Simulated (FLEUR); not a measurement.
**Fe3Ge: energy against a fixed spin moment**

Aim: the energy of Fe3Ge as a function of its total spin moment.

Calculated with FLEUR MaX-R8.1; PBE; all-electron FLAPW, Dirac cores, scalar-relativistic bands.

## (1) The structure

It takes space group Pm-3m (No. 221, cubic). Conventional cell: a = 3.661 Å, b = 3.661 Å, c = 3.661 Å, α = 90.00°, β = 90.00°, γ = 90.00°. Fe has 4 Ge at 2.59 Å and 8 Fe at 2.59 Å nearest. Nearest to Ge lie 12 Fe at 2.59 Å. Farther neighbours are not listed.

The cell comes from a database of computed structures and need not be the stable phase.

## (2) The free run

The free run tells which range of moments is worth scanning.

inpgen writes inp.xml from crystal.txt; cutoffs, mixing, functional, smearing and local orbitals are then set in the file. The k list default-1 (kpts.xml, not shown) is a Γ-centred 8×8×8 mesh; where the ranks do not divide the number of points, some are split in two of half the weight.

inp.xml

```
<?xml version="1.0" encoding="UTF-8" standalone="no"?>
<fleurInput fleurInputVersion="0.39">
   <comment>
      Fe3Ge
   </comment>
   <calculationSetup>
      <cutoffs Kmax="3.6" Gmax="10.8" GmaxXC="10.8" numbands="0"/>
      <scfLoop itmax="90" minDistance="0.00002" maxIterBroyd="15" imix="Anderson" alpha="0.05" precondParam="0.0" spinf="2.0" sdNocoIR="T"/>
      <coreElectrons ctail="T" frcor="F" kcrel="0" coretail_lmax="0"/>
      <xcFunctional name="pbe" relativisticCorrections="F"/>
      <magnetism jspins="2"/>
      <soc l_soc="F" theta="0.0" phi="0.0" spav="F"/>
      <expertModes spex="0" secvar="F"/>
      <geometryOptimization l_f="F" forcealpha="1.0" forcemix="BFGS" epsdisp="0.00001" epsforce="0.00001"/>
      <ldaU l_linMix="F" mixParam="0.05" spinf="1.0"/>
   </calculationSetup>
   <cell>
      <bzIntegration valenceElectrons="62.0" mode="hist" fermiSmearingEnergy="0.00110248">
         <kPointListSelection listName="default-1"/>
         <xi:include xmlns:xi="http://www.w3.org/2001/XInclude" href="kpts.xml"> </xi:include>
      </bzIntegration>
      <xi:include xmlns:xi="http://www.w3.org/2001/XInclude" href="sym.xml"> </xi:include>
      <bulkLattice scale="1.0">
         <bravaisMatrix>
            <row-1>    6.9173434617558840     0.0000000000000000     0.0000000000000000</row-1>
            <row-2>    0.0000000000000000     6.9173434617558840     0.0000000000000000</row-2>
            <row-3>    0.0000000000000000     0.0000000000000000     6.9173434617558840</row-3>
         </bravaisMatrix>
      </bulkLattice>
   </cell>
   <atomSpecies>
      <species name="Iron (Fe) 2.800" element="Fe" atomicNumber="26">
         <mtSphere radius="2.38" gridPoints="787" logIncrement="0.016"/>
         <atomicCutoffs lmax="8" lnonsphr="6"/>
         <electronConfig flipSpins="F">
            <coreConfig>(1s1/2) (2s1/2) (2p1/2) (2p3/2)</coreConfig>
            <valenceConfig>(3s1/2) (3p1/2) (3p3/2) (4s1/2) (3d3/2) (3d5/2)</valenceConfig>
            <stateOccupation state="(3d3/2)" spinUp="1.4" spinDown="1.0"/>
            <stateOccupation state="(3d5/2)" spinUp="3.0" spinDown="0.6"/>
         </electronConfig>
         <energyParameters s="4" p="4" d="3" f="4"/>
         <lo type="SCLO" l="0" n="3" eDeriv="0"/>
         <lo type="SCLO" l="1" n="3" eDeriv="0"/>
      </species>
      <species name="Germanium (Ge)" element="Ge" atomicNumber="32">
         <mtSphere radius="2.38" gridPoints="787" logIncrement="0.016"/>
         <atomicCutoffs lmax="8" lnonsphr="6"/>
         <electronConfig flipSpins="F">
            <coreConfig>(1s1/2) (2s1/2) (2p1/2) (2p3/2) (3s1/2) (3p1/2) (3p3/2)</coreConfig>
            <valenceConfig>(4s1/2) (3d3/2) (3d5/2) (4p1/2) (4p3/2)</valenceConfig>
            <stateOccupation state="(4p1/2)" spinUp="0.333333" spinDown="0.333333"/>
            <stateOccupation state="(4p3/2)" spinUp="0.666667" spinDown="0.666667"/>
         </electronConfig>
         <energyParameters s="4" p="4" d="3" f="4"/>
      </species>
   </atomSpecies>
   <atomGroups>
      <atomGroup species="Iron (Fe) 2.800">
         <relPos label="                   1">.0000000000 1.000/2.000 1.000/2.000</relPos>
         <relPos label="                   2">1.000/2.000 1.000/2.000 .0000000000</relPos>
         <relPos label="                   3">1.000/2.000 .0000000000 1.000/2.000</relPos>
         <force calculate="T" relaxXYZ="TTT"/>
      </atomGroup>
      <atomGroup species="Germanium (Ge)">
         <relPos label="                   4">.0000000000 .0000000000 .0000000000</relPos>
         <force calculate="T" relaxXYZ="TTT"/>
      </atomGroup>
   </atomGroups>
   <output dos="F" band="F" slice="F">
      <bandDOS minEnergy="-.5*Htr" maxEnergy="0.5*Htr" sigma="0.015" storeEVData="T"/>
      <plotting iplot="0" polar="F">
         <plot TwoD="T" vec1="  1.0  0.0  0.0" vec2="  0.0  1.0  0.0" vec3="  0.0  0.0  1.0" zero="  0.0  0.0  0.0" file="plot"/>
      </plotting>
      <moessbauerParams electricFieldGradient="F" isomerShift="F" coreHyperfine="F" valenceHyperfine="F"/>
   </output>
</fleurInput>
```

crystal.txt

```
Fe3Ge
&input film=F cartesian=F /
3.66050052000  0.00000000000  0.00000000000
0.00000000000  3.66050052000  0.00000000000
0.00000000000  0.00000000000  3.66050052000
1.8897261246
1.0 1.0 1.0

4
26 0.00000000000  0.50000000000  0.50000000000 : 2.800
26 0.50000000000  0.50000000000  0.00000000000 : 2.800
26 0.50000000000  0.00000000000  0.50000000000 : 2.800
32 0.00000000000  0.00000000000  0.00000000000

&kpt div1=8 div2=8 div3=8 gamma=T /
```

The run is started by

```sh
> OMP_NUM_THREADS=1 inpgen -f crystal.txt > inpgen.log  # inp.xml is then edited as shown
> OMP_NUM_THREADS=1 mpirun -n 4 fleur_MPI > fleur.log
```

What it wrote:

```text
Welcome to FLEUR        (www.flapw.de)
      MaX-Release 8.1          (www.max-centre.eu)

 ========== k-point set info ==========
 Selected k-point list: default-1
 k-point list type: mesh
 0 x 0 x 0
 Number of k points: 36

 ------------Calculation Setup---------------------------
 Number of MPI-tasks      :            4
 Number of PE/node        :            4
 Number of OMP-threads    :            1
 k-points in parallel     :            4
 pe's per k-point         :            1
 No of k-point loops      :            9
 Eigenvalue solver        :       lapack
 Number of basis functions:          304
 Approximate size of matrices (H+S) per k-point:         0.001 GB
 --------------------------------------------------------
 Iteration:     1   Distance:      11.70793829 me/bohr^3
 Iteration:     2   Distance:      11.18990643 me/bohr^3
 Iteration:     3   Distance:       7.10692991 me/bohr^3
 Iteration:     4   Distance:       4.36099591 me/bohr^3
 Iteration:     5   Distance:       3.73624460 me/bohr^3
 Iteration:     6   Distance:       1.42906059 me/bohr^3
 Iteration:     7   Distance:       1.49716894 me/bohr^3
 Iteration:     8   Distance:       0.84015396 me/bohr^3
 Iteration:     9   Distance:       0.88257316 me/bohr^3
 Iteration:    10   Distance:       0.22218648 me/bohr^3
 Iteration:    11   Distance:       0.33349557 me/bohr^3
 Iteration:    12   Distance:       0.03650840 me/bohr^3
 Iteration:    13   Distance:       0.02563427 me/bohr^3
 Iteration:    14   Distance:       0.01859008 me/bohr^3
 Iteration:    15   Distance:       0.01224862 me/bohr^3
 Iteration:    16   Distance:       0.01189626 me/bohr^3
 Iteration:    17   Distance:       0.00738272 me/bohr^3
 Iteration:    18   Distance:       0.00171405 me/bohr^3
 Iteration:    19   Distance:       0.00079279 me/bohr^3
 Iteration:    20   Distance:       0.00042402 me/bohr^3
 Iteration:    21   Distance:       0.00012234 me/bohr^3
 Iteration:    22   Distance:       0.00002208 me/bohr^3
 Iteration:    23   Distance:       0.00000612 me/bohr^3

 ********************************************************************
 Run finished successfully
 Stop message:
   all done
 ********************************************************************

--- out.xml (last complete iteration) ---
<iteration numberForCurrentRun="   23" overallNumber="   23">
         <energyParameters units="Htr">
            <atomicEP atomType="1" spin="1" branch="4s" branchLowest="-2.86" branchHighest="1.69" value="0.2187088692"/>
            <atomicEP atomType="1" spin="1" branch="4p" branchLowest="-1.60" branchHighest="2.24" value="0.3517907227"/>
            <atomicEP atomType="1" spin="1" branch="3d" branchLowest="-9.99" branchHighest="0.40" value="0.2888349934"/>
            <atomicEP atomType="1" spin="1" branch="4f" branchLowest="-9.99" branchHighest="3.34" value="0.6652245696"/>
            <loAtomicEP atomType="1" spin="1" branch="3s" branchLowest="-29.50" branchHighest="-2.86" value="-2.8640437935"/>
            <loAtomicEP atomType="1" spin="1" branch="3p" branchLowest="-25.04" branchHighest="-1.60" value="-1.6172466618"/>
            <atomicEP atomType="2" spin="1" branch="4s" branchLowest="-5.65" branchHighest="0.78" value="0.0228666918"/>
            <atomicEP atomType="2" spin="1" branch="4p" branchLowest="-3.71" branchHighest="1.41" value="0.2509878198"/>
            <atomicEP atomType="2" spin="1" branch="3d" branchLowest="-9.99" branchHighest="-0.52" value="-0.5332723188"/>
            <atomicEP atomType="2" spin="1" branch="4f" branchLowest="-9.99" branchHighest="3.25" value="0.6205511268"/>
            <atomicEP atomType="1" spin="2" branch="4s" branchLowest="-2.76" branchHighest="1.76" value="0.2182888396"/>
            <atomicEP atomType="1" spin="2" branch="4p" branchLowest="-1.51" branchHighest="2.31" value="0.3451730636"/>
            <atomicEP atomType="1" spin="2" branch="3d" branchLowest="-9.99" branchHighest="0.50" value="0.3545812166"/>
            <atomicEP atomType="1" spin="2" branch="4f" branchLowest="-9.99" branchHighest="3.40" value="0.6538659415"/>
            <loAtomicEP atomType="1" spin="2" branch="3s" branchLowest="-29.46" branchHighest="-2.76" value="-2.7685134299"/>
            <loAtomicEP atomType="1" spin="2" branch="3p" branchLowest="-25.01" branchHighest="-1.51" value="-1.5240561403"/>
            <atomicEP atomType="2" spin="2" branch="4s" branchLowest="-5.65" branchHighest="0.78" value="0.0071833701"/>
            <atomicEP atomType="2" spin="2" branch="4p" branchLowest="-3.71" branchHighest="1.40" value="0.2316311592"/>
            <atomicEP atomType="2" spin="2" branch="3d" branchLowest="-9.99" branchHighest="-0.53" value="-0.5342741028"/>
            <atomicEP atomType="2" spin="2" branch="4f" branchLowest="-9.99" branchHighest="3.24" value="0.5990725695"/>
         </energyParameters>
         <bandgap value="0.0203572746" units="eV"/>
         <sumValenceSingleParticleEnergies value="-43.1878369919" units="Htr"/>
         <FermiEnergy value="0.3865792197" units="Htr"/>
         <valenceDensity>
            <mtCharges spin="1">
               <mtCharge atomType="1" total="8.7050612" s="1.2010243" p="3.2158270" d="4.2683694" f="0.0154416"/>
               <mtCharge atomType="2" total="6.2592422" s="0.5725965" p="0.6338296" d="5.0265890" f="0.0201207"/>
            </mtCharges>
            <mtCharges spin="2">
               <mtCharge atomType="1" total="6.4366421" s="1.1969858" p="3.2237578" d="1.9987362" f="0.0142804"/>
               <mtCharge atomType="2" total="6.4031148" s="0.5712463" p="0.7944393" d="5.0180141" f="0.0155646"/>
            </mtCharges>
            <spinDependentCharge spin="1" total="34.2804780" interstitial="1.9060522" mtSpheres="32.3744258"/>
            <spinDependentCharge spin="2" total="27.7195220" interstitial="2.0064811" mtSpheres="25.7130409"/>
            <totalCharge value="62.0000000000"/>
         </valenceDensity>
         <coreStates atomType="     1" atomicNumber=" 26" spin="1" kinEnergy="    574.6580626933" eigValSum="   -361.1421380945" lostElectrons=" 0.000000">
            <state n="1" l="0" j="0.5" energy="-256.5179250188" weight="1.0000000000"/>
            <state n="2" l="0" j="0.5" energy="-29.5008682888" weight="1.0000000000"/>
            <state n="2" l="1" j="0.5" energy="-25.3466181890" weight="1.0000000000"/>
            <state n="2" l="1" j="1.5" energy="-24.8883632990" weight="2.0000000000"/>
         </coreStates>
         <coreStates atomType="     1" atomicNumber=" 26" spin="2" kinEnergy="    575.0899629085" eigValSum="   -361.0046692725" lostElectrons=" 0.000000">
            <state n="1" l="0" j="0.5" energy="-256.5181846248" weight="1.0000000000"/>
            <state n="2" l="0" j="0.5" energy="-29.4587501782" weight="1.0000000000"/>
            <state n="2" l="1" j="0.5" energy="-25.3153645893" weight="1.0000000000"/>
            <state n="2" l="1" j="1.5" energy="-24.8561849401" weight="2.0000000000"/>
         </coreStates>
         <coreStates atomType="     2" atomicNumber=" 32" spin="1" kinEnergy="    993.1518185263" eigValSum="   -599.3297973500" lostElectrons=" 0.000189">
            <state n="1" l="0" j="0.5" energy="-402.1593052888" weight="1.0000000000"/>
            <state n="2" l="0" j="0.5" energy="-49.8577149589" weight="1.0000000000"/>
            <state n="2" l="1" j="0.5" energy="-44.2869237250" weight="1.0000000000"/>
            <state n="2" l="1" j="1.5" energy="-43.1156453962" weight="2.0000000000"/>
            <state n="3" l="0" j="0.5" energy="-5.6545260722" weight="1.0000000000"/>
            <state n="3" l="1" j="0.5" energy="-3.8181394941" weight="1.0000000000"/>
            <state n="3" l="1" j="1.5" energy="-3.6609485094" weight="2.0000000000"/>
         </coreStates>
         <coreStates atomType="     2" atomicNumber=" 32" spin="2" kinEnergy="    993.1494808488" eigValSum="   -599.3324018338" lostElectrons=" 0.000192">
            <state n="1" l="0" j="0.5" energy="-402.1596868627" weight="1.0000000000"/>
            <state n="2" l="0" j="0.5" energy="-49.8577407741" weight="1.0000000000"/>
            <state n="2" l="1" j="0.5" energy="-44.2871718799" weight="1.0000000000"/>
            <state n="2" l="1" j="1.5" energy="-43.1158788560" weight="2.0000000000"/>
            <state n="3" l="0" j="0.5" energy="-5.6548354304" weight="1.0000000000"/>
            <state n="3" l="1" j="0.5" energy="-3.8185234672" weight="1.0000000000"/>
            <state n="3" l="1" j="1.5" energy="-3.6613428537" weight="2.0000000000"/>
         </coreStates>
         <allElectronCharges>
            <spinDependentCharge spin="1" total="58.2804780" interstitial="1.9062257" mtSpheres="56.3742523"/>
            <spinDependentCharge spin="2" total="51.7195220" interstitial="2.0066572" mtSpheres="49.7128648"/>
            <totalCharge value="109.9999999877"/>
         </allElectronCharges>
         <magneticMomentsInMTSpheres units="muBohr">
            <globalMagMoment atomType="1" vec="0.00000   0.00000   2.26842"/>
            <localMagMoment atomType="1" vec="0.00000   0.00000   2.26842"/>
            <globalMagMoment atomType="2" vec="0.00000   0.00000  -0.14387"/>
            <localMagMoment atomType="2" vec="0.00000   0.00000  -0.14387"/>
         </magneticMomentsInMTSpheres>
         <moessbauerParams unitsHFF="kG" unitsIS="e/bohr^3" unitsEFG="Htr/bohr^2">
         </moessbauerParams>
         <totalEnergy value="    -5917.5012849882" units="Htr">
            <sumOfEigenvalues value="    -3408.2904582765">
               <coreElectrons value="-3365.1026212846"/>
               <valenceElectrons value="-43.1878369919"/>
            </sumOfEigenvalues>
            <densityCoulombPotentialIntegral value="-9100.6846487526"/>
            <densityEffectivePotentialIntegral value="-9422.4348479830"/>
            <chargeDenXCDenIntegral value="-247.7057097572"/>
            <FockExchangeEnergyValence value="0.0000000000"/>
            <FockExchangeEnergyCore value="0.0000000000"/>
            <atomTypeDependentContributions atomType="1">
               <electronNucleiInteractionDifferentMTs value="4564.7872607269"/>
               <MadelungTerm value="-27.6129724984"/>
            </atomTypeDependentContributions>
            <atomTypeDependentContributions atomType="2">
               <electronNucleiInteractionDifferentMTs value="2527.3822828936"/>
               <MadelungTerm value="-13.8151244424"/>
            </atomTypeDependentContributions>
            <tkbTimesEntropy value="0.0002029448"/>
            <freeEnergy value="-5917.5014879329"/>
            <extrapolationTo0K value="-5917.5013864606"/>
         </totalEnergy>
         <densityConvergence units="me/bohr^3">
            <chargeDensity spin="1" distance="0.0000035187"/>
            <chargeDensity spin="2" distance="0.0000042399"/>
            <overallChargeDensity distance="0.0000048262"/>
            <spinDensity distance="0.0000061174"/>
         </densityConvergence>
      </iteration>
```

The job ended after 25 s (4 MPI ranks of Arm Neoverse V1, shared host; peak memory 0.21 GiB).

Spin moment in the muffin-tin sphere by atom:

| atom | spin moment in the muffin-tin sphere (μB) |
| --- | --- |
| Fe1 | 2.27 |
| Fe2 | 2.27 |
| Fe3 | 2.27 |
| Ge4 | -0.14 |

Numbers from this step:

```
free energy                                                       : -161023.4186 eV
program's band gap on this mesh (in a metal only a level spacing) : 0.02036 eV
magnetization                                                     : 6.561 μB
final state                                                       : ferromagnetic, with opposed induced moments
```

After 23 cycles the largest moment stands at 2.27 μB.

## (3) No spin polarisation

inp.xml, as its differences from that of step 2:

```diff
@@ -10,3 +10,3 @@
       <xcFunctional name="pbe" relativisticCorrections="F"/>
-      <magnetism jspins="2"/>
+      <magnetism jspins="1"/>
       <soc l_soc="F" theta="0.0" phi="0.0" spav="F"/>
@@ -31,3 +31,3 @@
    <atomSpecies>
-      <species name="Iron (Fe) 2.800" element="Fe" atomicNumber="26">
+      <species name="Iron (Fe)" element="Fe" atomicNumber="26">
          <mtSphere radius="2.38" gridPoints="787" logIncrement="0.016"/>
@@ -37,4 +37,4 @@
             <valenceConfig>(3s1/2) (3p1/2) (3p3/2) (4s1/2) (3d3/2) (3d5/2)</valenceConfig>
-            <stateOccupation state="(3d3/2)" spinUp="1.4" spinDown="1.0"/>
-            <stateOccupation state="(3d5/2)" spinUp="3.0" spinDown="0.6"/>
+            <stateOccupation state="(3d3/2)" spinUp="1.200000" spinDown="1.200000"/>
+            <stateOccupation state="(3d5/2)" spinUp="1.800000" spinDown="1.800000"/>
          </electronConfig>
@@ -57,3 +57,3 @@
    <atomGroups>
-      <atomGroup species="Iron (Fe) 2.800">
+      <atomGroup species="Iron (Fe)">
          <relPos label="                   1">.0000000000 1.000/2.000 1.000/2.000</relPos>
```

crystal.txt

```
Fe3Ge
&input film=F cartesian=F /
3.66050052000  0.00000000000  0.00000000000
0.00000000000  3.66050052000  0.00000000000
0.00000000000  0.00000000000  3.66050052000
1.8897261246
1.0 1.0 1.0

4
26 0.00000000000  0.50000000000  0.50000000000
26 0.50000000000  0.50000000000  0.00000000000
26 0.50000000000  0.00000000000  0.50000000000
32 0.00000000000  0.00000000000  0.00000000000

&kpt div1=8 div2=8 div3=8 gamma=T /
```

What it wrote:

```text
[banner, memory and clock lines left out]
Welcome to FLEUR        (www.flapw.de)
      MaX-Release 8.1          (www.max-centre.eu)

 ========== k-point set info ==========
 Selected k-point list: default-1
 k-point list type: mesh
 0 x 0 x 0
 Number of k points: 36

 [... set-up left out ...]
 Iteration:     1   Distance:       9.11691038 me/bohr^3
 Iteration:     2   Distance:       7.93667326 me/bohr^3
 Iteration:     3   Distance:       5.73505145 me/bohr^3
 Iteration:     4   Distance:       2.41190481 me/bohr^3
 Iteration:     5   Distance:       2.09499019 me/bohr^3
 Iteration:     6   Distance:       1.08512418 me/bohr^3
 Iteration:     7   Distance:       0.99117602 me/bohr^3
 Iteration:     8   Distance:       0.29104866 me/bohr^3
[... lines left out ...]
 Iteration:    14   Distance:       0.00050813 me/bohr^3
 Iteration:    15   Distance:       0.00022607 me/bohr^3
 Iteration:    16   Distance:       0.00019530 me/bohr^3
 Iteration:    17   Distance:       0.00006233 me/bohr^3
 Iteration:    18   Distance:       0.00003356 me/bohr^3
 Iteration:    19   Distance:       0.00000393 me/bohr^3

 ********************************************************************
 Run finished successfully
 Stop message:
   all done
 ********************************************************************

--- out.xml (last complete iteration) ---
<iteration numberForCurrentRun="   19" overallNumber="   19">
         [... left out ...]
         <bandgap value="0.0107931010" units="eV"/>
         <sumValenceSingleParticleEnergies value="-43.2771689665" units="Htr"/>
         <FermiEnergy value="0.3640008431" units="Htr"/>
         [... left out ...]
         <totalEnergy value="    -5917.4458394149" units="Htr">
            <sumOfEigenvalues value="    -3408.8140523348">
               <coreElectrons value="-3365.5368833682"/>
               <valenceElectrons value="-43.2771689665"/>
            </sumOfEigenvalues>
         [... left out ...]
            <freeEnergy value="-5917.4472334754"/>
            <extrapolationTo0K value="-5917.4465364451"/>
         </totalEnergy>
         <densityConvergence units="me/bohr^3">
            <chargeDensity spin="1" distance="0.0000039330"/>
         </densityConvergence>
      </iteration>
```

Run time: 12 s. Hardware: 4 MPI ranks; peak memory 0.19 GiB; 48 s of CPU time.

Read from the output:

```yaml
free_energy: -161021.9423 eV
program_s_band_gap_on_this_mesh_in_a_metal_only_a_level_spacing: 0.01079 eV
final_state: non-magnetic (no spin polarisation)
```

Its energy lies +1476.3 meV a cell from the free run's.

(Continued in part 2 of 2.)

[Logs and program files are shortened in this print: banners, set-up blocks, solver, clock and traceback lines can be left out without a mark of their own.]

[Logs are printed without paths, hosts, clocks, repeated set-up lines and the standing remarks that a program may print on its own settings, such as how far it seeks lower states.]

[Hosts, paths, dates, database ids (printed as entryN), source tags and the programs' standing remarks are cut or masked in the printed files.]

[Where a cell is said to come from a database of computed structures, the database is the Materials Project.]
